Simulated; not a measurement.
# The valence band of HfO2 as photoemission sees it, part 2 of 3

What would valence photoemission of HfO2 look like, and what sets its shape?

DFT, PBEsol, plane-wave PAW, default files, scalar-relativistic (the session's first sound run).

So far: The starting structure; Self-consistent run, DOS and bands.

## 2. Self-consistent run, DOS and bands (continued)

Shapes are the site's partial DOS without matrix elements, which overweights lines from ligand s bands. Emission peaks, by row:

```
          line  energy (eV)  height (%)
    Hf L-beta5       -16.27       33.04
    Hf L-beta5       -3.518         100
           O K       -4.068       63.19
           O K       -1.118         100
O K, E along x       -3.968       68.04
O K, E along x       -1.118       101.8
O K, E along y       -4.168       60.79
O K, E along y       -1.118       96.62
O K, E along z       -4.018       61.23
O K, E along z       -1.168       101.6
```

Broadened DOS, unweighted empty DOS against E, zero at the valence-band maximum; read off at these points:

```
E (eV)  broadened DOS, unweighted empty DOS (states/eV/cell)
  3.00                                                     0
  3.50                                               0.00305
  4.00                                                 0.494
  4.50                                                  3.90
  5.00                                                  6.66
  5.50                                                  7.45
  6.00                                                  8.11
  6.36                                                  8.35
  6.50                                                  8.25
  7.00                                                  6.55
  7.50                                                  6.00
  8.00                                                  6.48
  8.16                                                  6.74
  8.50                                                  5.80
  9.00                                                  6.13
  9.50                                                  6.25
  9.66                                                  6.36
 10.00                                                  5.80
 10.50                                                  5.10
 11.00                                                  4.25
 11.50                                                  3.01
```

Recipe: projected DOS times atomic cross section and asymmetry factor (unpolarised light, 54.7° from the beam), occupied states only, Fermi edge at 300 K, a Lorentzian width of 0.2 eV growing by 0.03 eV per eV of binding energy, and a resolution of 0.2 eV. Curves are cut 10 eV under the photon energy, above any shell that the free atom's threshold puts out of reach, or at the lower edge of the window: 9.1 eV at 21.2 eV, 19.5 eV at 40.8 eV, 19.5 eV at 100 eV, 19.5 eV at 1486.7 eV and 19.5 eV at 5950 eV. A star in tables and legends marks shells that hold the states left over by the projection (0.3 % of the filled ones), a stand-in for orbitals that the files don't project on. Matrix elements of the solid and inelastic losses aren't modelled, nor non-dipole terms, which matter above 3 keV.

How the area divides among the shells (%):

```
shell  21.2 eV  40.8 eV  100 eV  1486.7 eV  5950 eV
Hf 5d     22.3     11.5     1.1        2.0      9.3
Hf 4f      0.0      5.4    59.5       94.5     80.7
 O 2s      0.0      6.4     9.2        2.8      8.2
 O 2p     77.6     76.6    30.1        0.6      0.4
```

Cross sections used, in Mb an electron:

```
shell  21.2 eV  40.8 eV  100 eV  1486.7 eV  5950 eV
Hf 5d      4.4      1.1   0.045     1.0e-3   3.1e-5
Hf 4f        -    0.078    0.39     0.0073   4.2e-5
 O 2s        -     0.40    0.26     9.4e-4   1.8e-5
 O 2p      2.7      1.6    0.29     6.3e-5   3.1e-7
```

At this level the gap is 4.05 eV on the path.

## 3. With spin–orbit coupling

This step: DFT, PBEsol, plane-wave PAW, default files, with spin-orbit coupling.

Spin–orbit coupling splits and shifts levels of heavy atoms, so the bands are solved again with spinors.

Input file input.yaml:

```yaml
crystal:
  lattice:
    - [5.118, 0.0, 0.0]
    - [0.0, 5.1857, 0.0]
    - [-0.8586630598, 0.0, 5.2138671406]
  atoms:
    - { symbol: Hf, position: [0.2755, 0.4603, 0.708] }
    - { symbol: Hf, position: [0.7245, 0.9603, 0.792] }
    - { symbol: Hf, position: [0.7245, 0.5397, 0.292] }
    - { symbol: Hf, position: [0.2755, 0.0397, 0.208] }
    - { symbol: O, position: [0.0742, 0.1684, 0.8467] }
    - { symbol: O, position: [0.9258, 0.6684, 0.6533] }
    - { symbol: O, position: [0.9258, 0.8316, 0.1533] }
    - { symbol: O, position: [0.0742, 0.3316, 0.3467] }
    - { symbol: O, position: [0.4487, 0.7419, 0.9801] }
    - { symbol: O, position: [0.5513, 0.2419, 0.5199] }
    - { symbol: O, position: [0.5513, 0.2581, 0.0199] }
    - { symbol: O, position: [0.4487, 0.7581, 0.4801] }
kpoints:
  mp_grid: { grid: [6, 4, 4] }
  band_path:
    path:
      - [0.0, 0.0, 0.0]
      - [0.0, 0.5, 0.0]
      - [0.0, 0.5, 0.5]
      - [0.0, 0.0, 0.5]
      - [0.0, 0.0, 0.0]
      - [-0.5, 0.0, 0.5]
      - [-0.5, 0.5, 0.5]
      - [0.0, 0.5, 0.0]
      - [-0.5, 0.5, 0.0]
      - [-0.5, 0.0, 0.0]
    npoints: 10
scf:
  occupations: { method: fermi_dirac, width: 0.02 }
  n_extra_bands: 56
hamiltonian:
  xc: pbesol
  pseudopotentials: { kind: paw_fr }
output:
  forces: true
  stress: true
  dos:
    projected: true
    de: 0.05
    e_range: [-30, 12]
    nscf_kmesh: { grid: [8, 8, 8] }
    method: { smearing: { sigma: 0.08, scheme: gaussian } }
  fatbands: true
magnetization:
  noncollinear: true
  spin_orbit: true
```

Command:

```sh
$ dft run input.yaml --threads 4 --pin off --max-ram 8192MiB --backend cpu --events-out ev --progress --plain --runs-dir out
```

Numbers of over 12 decimals in the logs are rounded to 6 here.

The log of the run:

```text
scf.n_extra_bands = 56 over 152 filled bands (N_el = 152.0): the run solves 208 bands
Engine: dft, aarch64-unknown-linux-gnu
Pseudopotentials: kind: paw_fr
Pseudopotential: Hf, paw_fr, valence charge 26, recommended cutoff 420 eV (normal), Hf.paw#standard-fr
Pseudopotential: O, paw_fr, valence charge 6, recommended cutoff 420 eV (normal), O.paw#standard-fr
Functional definition: PBEsol
  exchange = pbesol_x
  correlation = pbesol_c
non-collinear run that drives no moment, with spin-orbit: no starting moment large enough to seed its density (crystal.atoms[].spin), no starting occupations that ask for one, no magnetisation constraint and no magnetic field, so the semilocal B_xc is pinned to zero
Crystal: 12 atoms, lattice volume = 138.378 Å³
Basis set: ecut = 420 eV, 2699 PW (Γ), exchange–correlation on 72×72×72 points (8 copies of the dense FFT grid, shifted against one another)
Bands: 208, of which v1, the nominal top of the filled ones, is band 152 counted from 1 (151 counted from 0)
Symmetry: 4 space group operations + 4 with time reversal
Magnetic group: BNS 14.76 (UNI 83), of the structure as read, at distance tolerance 5.2e-5 Å
k-points: 42 of 96
Projection manifold: j_resolved (fully-relativistic pseudo-atomic orbitals)
Non-local potential: Hf, projectors of the file, l = 0: 3, l = 1: 4, l = 2: 4, l = 3: 6
Non-local potential: O, projectors of the file, l = 0: 2, l = 1: 4, l = 2: 2
PAW form: soft (Blöchl's): semilocal exchange-correlation on the pseudo side does not see the compensation charge
PAW frozen core: Hf, regenerated for the run's functional, and the local potential with it (the file was generated under x = pbe(κ = 0.804, μ = 0.219515), c = pbe(β = 0.066725))
PAW frozen core: O, regenerated for the run's functional, and the local potential with it (the file was generated under x = pbe(κ = 0.804, μ = 0.219515), c = pbe(β = 0.066725))
PAW one-centre angular grid: Hf, 590 points (default); XC on 64 Gauss nodes
PAW one-centre angular grid: O, 110 points (default); XC on 64 Gauss nodes
Initial density: superposition of atomic densities (chi_scale 0.1, normalization cell, long waves kept (reshape's long-wave potential 0.02 eV rms))
Initial wavefunctions: pseudopotential atomic-orbital guess
Functional: x = pbesol(κ = 0.804, μ = 0.123457), c = pbesol(β = 0.046)
SCF iter   1: F=—  HF=-66976.834909 eV  |F-HF|=—  |Δ(HF+E_count)|=         —  Δρ=9.09e-2  dr2=9.75e0  dr2_m=0.00e0 (ungated)  ethr=3.10e-3  |M|=0.00e0 ∫|m|=0.00e0 μB  |m|>n=0.0e0 m-floor=0.0e0 τ_xc=0.0e0  β_m=0.30  ⟨swp⟩=6.0  Hψ=19163  notcnv=0  defer=68
preconditioner: auto → Resta (q_TF=auto, 2.771 Å⁻¹)  ε∞=4.2  [insulator: Δε(μ)=2.900 eV  Ē_g=21.179 eV  σ=0.020 eV  W_gap=1.00  n_scr=52 (ndim 8)  ℏωp=37.9 eV  f_vac=0.007  D(μ)=0.00/eV (n_scr^D=0)  ε∞_Penn≈4.2]
spin=Noncollinear: Resta preconditioning applied to the charge; magnetization (m_x, m_y, m_z) channels mix plain (no charge-response kernel on spin).
SCF iter   2: F=—  HF=-66974.974181 eV  |F-HF|=—  |Δ(HF+E_count)|=    1.86e0  Δρ=5.32e-2  dr2=3.47e0  dr2_m=0.00e0 (ungated)  ethr=3.10e-3  |M|=0.00e0 ∫|m|=0.00e0 μB  |m|>n=0.0e0 m-floor=0.0e0 τ_xc=0.0e0  β_m=0.46  ⟨swp⟩=3.0  Hψ=8160  notcnv=0  defer=2096
SCF iter   3: F=—  HF=-66974.075558 eV  |F-HF|=—  |Δ(HF+E_count)|=   8.99e-1  Δρ=2.35e-2  dr2=7.65e-1  dr2_m=0.00e0 (ungated)  ethr=2.29e-3  |M|=0.00e0 ∫|m|=0.00e0 μB  |m|>n=0.0e0 m-floor=0.0e0 τ_xc=0.0e0  β_m=0.55  ⟨swp⟩=2.0  Hψ=4365  notcnv=0  defer=2096
SCF iter   4: F=—  HF=-66973.913740 eV  |F-HF|=—  |Δ(HF+E_count)|=   1.62e-1  Δρ=7.00e-3  dr2=5.14e-2  dr2_m=0.00e0 (ungated)  ethr=5.03e-4  |M|=0.00e0 ∫|m|=0.00e0 μB  |m|>n=0.0e0 m-floor=0.0e0 τ_xc=0.0e0  β_m=0.78  ⟨swp⟩=2.6  Hψ=6671  notcnv=0  defer=2096
SCF iter   5: F=—  HF=-66973.937039 eV  |F-HF|=—  |Δ(HF+E_count)|=   2.33e-2  Δρ=3.05e-3  dr2=1.45e-2  dr2_m=0.00e0 (ungated)  ethr=3.38e-5  |M|=0.00e0 ∫|m|=0.00e0 μB  |m|>n=0.0e0 m-floor=0.0e0 τ_xc=0.0e0  β_m=0.70  ⟨swp⟩=2.1  Hψ=6583  notcnv=0  defer=2102
SCF iter   6: F=—  HF=-66973.930599 eV  |F-HF|=—  |Δ(HF+E_count)|=   6.44e-3  Δρ=7.61e-4  dr2=6.11e-4  dr2_m=0.00e0 (ungated)  ethr=9.55e-6  |M|=0.00e0 ∫|m|=0.00e0 μB  |m|>n=0.0e0 m-floor=0.0e0 τ_xc=0.0e0  β_m=0.84  ⟨swp⟩=2.0  Hψ=6634  notcnv=0  defer=2102
SCF iter   7: F=—  HF=-66973.931616 eV  |F-HF|=—  |Δ(HF+E_count)|=   1.02e-3  Δρ=3.72e-4  dr2=1.99e-4  dr2_m=0.00e0 (ungated)  ethr=4.02e-7  |M|=0.00e0 ∫|m|=0.00e0 μB  |m|>n=0.0e0 m-floor=0.0e0 τ_xc=0.0e0  β_m=0.92  ⟨swp⟩=2.0  Hψ=6753  notcnv=0  defer=2102
SCF iter   8: F=—  HF=-66973.931789 eV  |F-HF|=—  |Δ(HF+E_count)|=   1.73e-4  Δρ=3.90e-4  dr2=1.70e-4  dr2_m=0.00e0 (ungated)  ethr=1.31e-7  |M|=0.00e0 ∫|m|=0.00e0 μB  |m|>n=0.0e0 m-floor=0.0e0 τ_xc=0.0e0  β_m=0.71  ⟨swp⟩=2.0  Hψ=6509  notcnv=0  defer=2102
SCF iter   9: F=—  HF=-66973.931747 eV  |F-HF|=—  |Δ(HF+E_count)|=   4.17e-5  Δρ=4.87e-5  dr2=2.94e-6  dr2_m=0.00e0 (ungated)  ethr=1.12e-7  |M|=0.00e0 ∫|m|=0.00e0 μB  |m|>n=0.0e0 m-floor=0.0e0 τ_xc=0.0e0  β_m=0.86  ⟨swp⟩=2.0  Hψ=5837  notcnv=0  defer=2102
SCF iter  10: F=—  HF=-66973.931887 eV  |F-HF|=—  |Δ(HF+E_count)|=   1.40e-4  Δρ=1.99e-5  dr2=5.51e-7  dr2_m=0.00e0 (ungated)  ethr=1.93e-9  |M|=0.00e0 ∫|m|=0.00e0 μB  |m|>n=0.0e0 m-floor=0.0e0 τ_xc=0.0e0  β_m=0.84  ⟨swp⟩=2.0  Hψ=6913  notcnv=0  defer=2102
SCF iter  11: F=-66973.931887 eV  HF=-66973.931887 eV  |F-HF|=5.59e-9  |Δ(HF+E_count)|=   3.43e-8  Δρ=5.51e-6  dr2=3.42e-8  dr2_m=0.00e0 (ungated)  ethr=6.58e-11  |M|=0.00e0 ∫|m|=0.00e0 μB  |m|>n=0.0e0 m-floor=0.0e0 τ_xc=0.0e0  ⟨swp⟩=9.5  Hψ=24954  notcnv=0
SCF 1 converged in 11 iterations: F = -66973.931887 eV  dr2 = 3.42e-8
[...]
NSCF: frozen V_eff on 91 k-points
NSCF: frozen V_eff on 170 k-points
```

It took 17 min on 4 threads of Arm Neoverse V2, shared host; peak memory 5 GiB.

The run was cut off at the time limit after its SCF cycle had converged; no result of it is taken.

## 4. With LDA

This step: DFT, LDA, plane-wave PAW, default files, scalar-relativistic.

The run is repeated with LDA on the same cell, to see how much the levels hang on the functional.

input.yaml, as its differences from that of step 3:

```diff
@@ -35,6 +35,6 @@
   occupations: { method: fermi_dirac, width: 0.02 }
-  n_extra_bands: 56
+  n_extra_bands: 28
 hamiltonian:
-  xc: pbesol
-  pseudopotentials: { kind: paw_fr }
+  xc: lda
+  pseudopotentials: { kind: paw }
 output:
@@ -47,6 +47,2 @@
     nscf_kmesh: { grid: [8, 8, 8] }
-    method: { smearing: { sigma: 0.08, scheme: gaussian } }
   fatbands: true
-magnetization:
-  noncollinear: true
-  spin_orbit: true
```

The log of the run:

```text
[...]
Crystal: 12 atoms, lattice volume = 138.378 Å³
Basis set: ecut = 420 eV, 2699 PW (Γ)
Bands: 104, of which v1, the nominal top of the filled ones, is band 76 counted from 1 (75 counted from 0)
Symmetry: 4 space group operations
[...]
k-points: 42 of 96
[...]
SCF iter   1: F=—  HF=-66372.662501 eV  |F-HF|=—  |Δ(HF+E_count)|=         —  Δρ=2.06e-2  dr2=5.35e-1  ethr=1.77e-3  ⟨swp⟩=5.6  Hψ=13786  notcnv=0  defer=563
[...]
SCF iter   9: F=-66372.526881 eV  HF=-66372.526881 eV  |F-HF|=3.33e-9  |Δ(HF+E_count)|=   2.69e-8  Δρ=2.33e-6  dr2=7.81e-9  ethr=6.58e-11  ⟨swp⟩=4.0  Hψ=11437  notcnv=0
SCF 1 converged in 9 iterations: F = -66372.526881 eV  dr2 = 7.81e-9
[...]
NSCF: frozen V_eff on 91 k-points
[...]
SCF converged after 9 iterations
Free energy (F): -66372.526881 eV
[...]
Internal energy: -66372.526881 eV  (E = F + TS)
E sigma→0 (E₀):  -66372.526881 eV
Fermi energy:    15.705230 eV
[...]
--- Forces (eV/Å), atoms counted from 1 ---
  atom   1  Hf     0.15415384    -0.09296795     0.01280264
  atom   2  Hf    -0.15415384    -0.09296795    -0.01280264
  atom   3  Hf    -0.15415384     0.09296795    -0.01280264
  atom   4  Hf     0.15415384     0.09296795     0.01280264
  atom   5  O     -0.37670220    -0.18918819    -0.03657698
  atom   6  O      0.37670220    -0.18918819     0.03657698
  atom   7  O      0.37670220     0.18918819     0.03657698
  atom   8  O     -0.37670220     0.18918819    -0.03657698
  atom   9  O     -0.00017790     0.03437200    -0.08667934
  atom  10  O      0.00017790     0.03437200     0.08667934
  atom  11  O      0.00017790    -0.03437200     0.08667934
  atom  12  O     -0.00017790    -0.03437200    -0.08667934
  max |Σ_I F_I| component: 5.55e-17 eV/Å
--- Stress (GPa, compression-positive) ---
       -7.853411       0.000000      -0.373914
        0.000000      -8.608561       0.000000
       -0.373914       0.000000      -7.080867
  P = ⅓ Tr σ = -7.8476 GPa (-78.476 kbar)
--- Band table (eV; the first three rows and the last of 42) ---
  k-point 0: bands = [... 72 lower, 13.2132, 13.2326, 13.5743, 13.7186, 18.0994, 18.6906, 18.8676, 19.0850, ... 24 higher]
  k-point 1: bands = [... 72 lower, 12.9283, 13.1585, 13.3933, 13.5030, 18.1973, 18.5610, 18.6913, 19.1286, ... 24 higher]
  k-point 2: bands = [... 72 lower, 12.9248, 12.9248, 13.2407, 13.2407, 18.3705, 18.3705, 18.8178, 18.8178, ... 24 higher]
  k-point 41: bands = [... 72 lower, 12.6959, 12.6959, 12.9929, 12.9929, 18.1708, 18.1708, 18.8819, 18.8819, ... 24 higher]
```

Run time: 67 s. Hardware: 4 threads; peak memory 1.4 GiB.

Numbers from this step:

* free energy: -66372.5269 eV
* Fermi energy: 15.71 eV
* pressure: -7.848 GPa
* gap on the k-mesh: 3.963 eV
* gap on the path: 3.963 eV
* least direct gap on the path: 4.059 eV

Electronic bands along the path, in eV, zero at the valence-band maximum; v1 is the highest filled band, c1 the lowest empty one:

```
  point     v4     v3     v2     v1    c1    c2    c3    c4
      Γ  -0.51  -0.49  -0.14   0.00  4.38  4.97  5.15  5.37
halfway  -0.84  -0.80  -0.23  -0.21  4.87  5.03  5.08  5.28
      Z  -0.80  -0.80  -0.41  -0.41  4.97  4.97  5.46  5.46
halfway  -0.77  -0.77  -0.51  -0.51  4.93  4.93  5.17  5.17
      D  -0.91  -0.91  -0.60  -0.60  4.84  4.84  4.98  4.98
halfway  -0.78  -0.78  -0.58  -0.58  4.71  4.71  5.18  5.18
      B  -0.79  -0.79  -0.48  -0.48  4.65  4.65  5.10  5.10
halfway  -0.79  -0.56  -0.33  -0.22  4.48  4.84  4.97  5.41
      Γ  -0.51  -0.49  -0.14   0.00  4.38  4.97  5.15  5.37
halfway  -0.82  -0.66  -0.49  -0.16  4.57  4.62  5.05  5.32
      A  -0.95  -0.95  -0.50  -0.50  4.29  4.29  5.43  5.43
halfway  -0.82  -0.82  -0.62  -0.62  4.32  4.32  5.31  5.31
      E  -1.02  -1.02  -0.73  -0.73  4.45  4.45  5.16  5.16
halfway  -0.99  -0.99  -0.61  -0.61  4.67  4.67  5.32  5.32
      Z  -0.80  -0.80  -0.41  -0.41  4.97  4.97  5.46  5.46
halfway  -0.81  -0.81  -0.62  -0.62  4.76  4.76  5.29  5.29
     C2  -0.86  -0.86  -0.57  -0.57  4.70  4.70  5.15  5.15
halfway  -0.88  -0.62  -0.61  -0.34  4.28  4.65  5.14  5.35
     Y2  -0.66  -0.55  -0.48  -0.10  3.96  5.02  5.12  5.15
```

Of the projections kept (Hf s, Hf d, Hf f, O s, O p, not projected), the largest for each band there; the rest of the weight can lie on other orbitals:

```
point        v4        v3        v2        v1         c1         c2         c3         c4
    Γ  O p 0.92  O p 0.95  O p 0.96  O p 0.99  Hf d 0.79  Hf d 0.95  Hf d 0.79  Hf d 0.82
    Z  O p 0.88  O p 0.88  O p 0.95  O p 0.95  Hf d 0.73  Hf d 0.73  Hf d 0.86  Hf d 0.86
    D  O p 0.92  O p 0.92  O p 0.93  O p 0.93  Hf d 0.86  Hf d 0.86  Hf d 0.89  Hf d 0.89
    B  O p 0.94  O p 0.94  O p 0.95  O p 0.95  Hf d 0.80  Hf d 0.80  Hf d 0.93  Hf d 0.93
    Γ  O p 0.92  O p 0.95  O p 0.96  O p 0.99  Hf d 0.79  Hf d 0.95  Hf d 0.79  Hf d 0.82
    A  O p 0.92  O p 0.92  O p 0.95  O p 0.95  Hf d 0.87  Hf d 0.87  Hf d 0.79  Hf d 0.79
```

The DOS has structure finer than the step of the table below, so its rows give means over 1 eV, whole bins alone (the curve runs from -19.3 to 12.3 eV). Peaks (eV: height): total -10.2: 344; Hf 4f -10.2: 342; O 2p -4.3: 9.81, -1.5: 12.0, -1.0: 13.3, -0.8: 13.6; Hf 5d 5.1: 7.66, 5.3: 8.32, 5.6: 7.69, 6.1: 7.44; Hf 6s -17.0: 0.697, 9.9: 0.676, 10.9: 1.01, 11.6: 0.954.

* holds the states left over by the projection beside any projected weight of its own. Table of DOS by E, zero at the valence-band maximum; means over each step; values in states/eV/cell:

```
E (eV)   total    Hf 4f    O 2p    Hf 5d    Hf 6s   Hf 6p*     O 2s
   -18   0.193        0  6.6e-4  0.00150   0.0656  0.00194    0.122
   -17    3.37  0.00823  0.0206    0.307    0.540   0.0774     2.41
   -16    12.4   0.0957  0.0326     1.54    0.295    0.360     10.0
   -15  0.0492   4.8e-4  1.4e-4  0.00274   3.6e-4  0.00224   0.0430
   -14       0        0       0        0        0        0        0
   -13       0        0       0        0        0        0        0
   -12       0        0       0        0        0        0        0
   -11       0        0       0        0        0        0        0
   -10    56.0     55.7   0.205   0.0352   0.0118  0.00721   0.0683
    -9       0        0       0        0        0        0        0
    -8       0        0       0        0        0        0        0
    -7       0        0       0        0        0        0        0
    -6  0.0393        0  0.0261  0.00869  0.00388   2.2e-4   2.4e-4
    -5    5.20   0.0170    3.55     1.23    0.297   0.0504   0.0513
    -4    10.1   0.0321    7.24     2.42    0.216    0.154   0.0880
    -3    7.94   0.0412    6.24     1.24    0.162    0.143    0.114
    -2    10.2   0.0525    8.51     1.19    0.141    0.169    0.110
    -1    12.5   0.0568    11.3    0.773   0.0562    0.220   0.0546
     0    2.03  0.00749    1.93   0.0573  0.00312   0.0260  0.00543
     1       0        0       0        0        0        0        0
     2       0        0       0        0        0        0        0
     3       0        0       0        0        0        0        0
     4    1.20   4.1e-4   0.139     1.00   0.0299   0.0239  0.00725
     5    6.83  0.00207   0.776     5.65    0.146    0.178   0.0834
     6    7.98  0.00187    1.05     6.25    0.168    0.279    0.235
     7    6.63  0.00153   0.936     4.56    0.361    0.309    0.465
     8    6.20  0.00150   0.850     3.98    0.366    0.351    0.646
     9    6.00  0.00147    1.03     3.56    0.436    0.460    0.512
    10    5.58  0.00154    1.26     3.09    0.531    0.486    0.222
    11    4.13  0.00106   0.836     1.60    0.789    0.835   0.0659
```

Side by side:

```
                         quantity  this run  base run  difference
             gap on the path (eV)    3.9626    4.0451     -0.0825
least direct gap on the path (eV)    4.0589     4.141     -0.0821
           gap on the k-mesh (eV)    3.9626    4.0451     -0.0824
```

The two runs differ clearly in the gap on the path: 3.96 eV against 4.05 eV.

At this level the gap is 3.96 eV on the path.

[end of part 2 of 3]

[Logs are printed without paths, hosts, clocks, repeated set-up lines and the standing remarks that a program may print on its own settings, such as how far it seeks lower states.]

[Hosts, paths, dates, database ids (printed as entryN), source tags and the programs' standing remarks are cut or masked in the printed files.]

[Maps of the electrostatic potential energy from the program leave out the sawtooth potential of an applied field or a dipole correction, so their vacuum need not be flat; work functions include it.]

[Peak lists hold at most the 14 tallest peaks of each spectrum; further lines can be left out.]
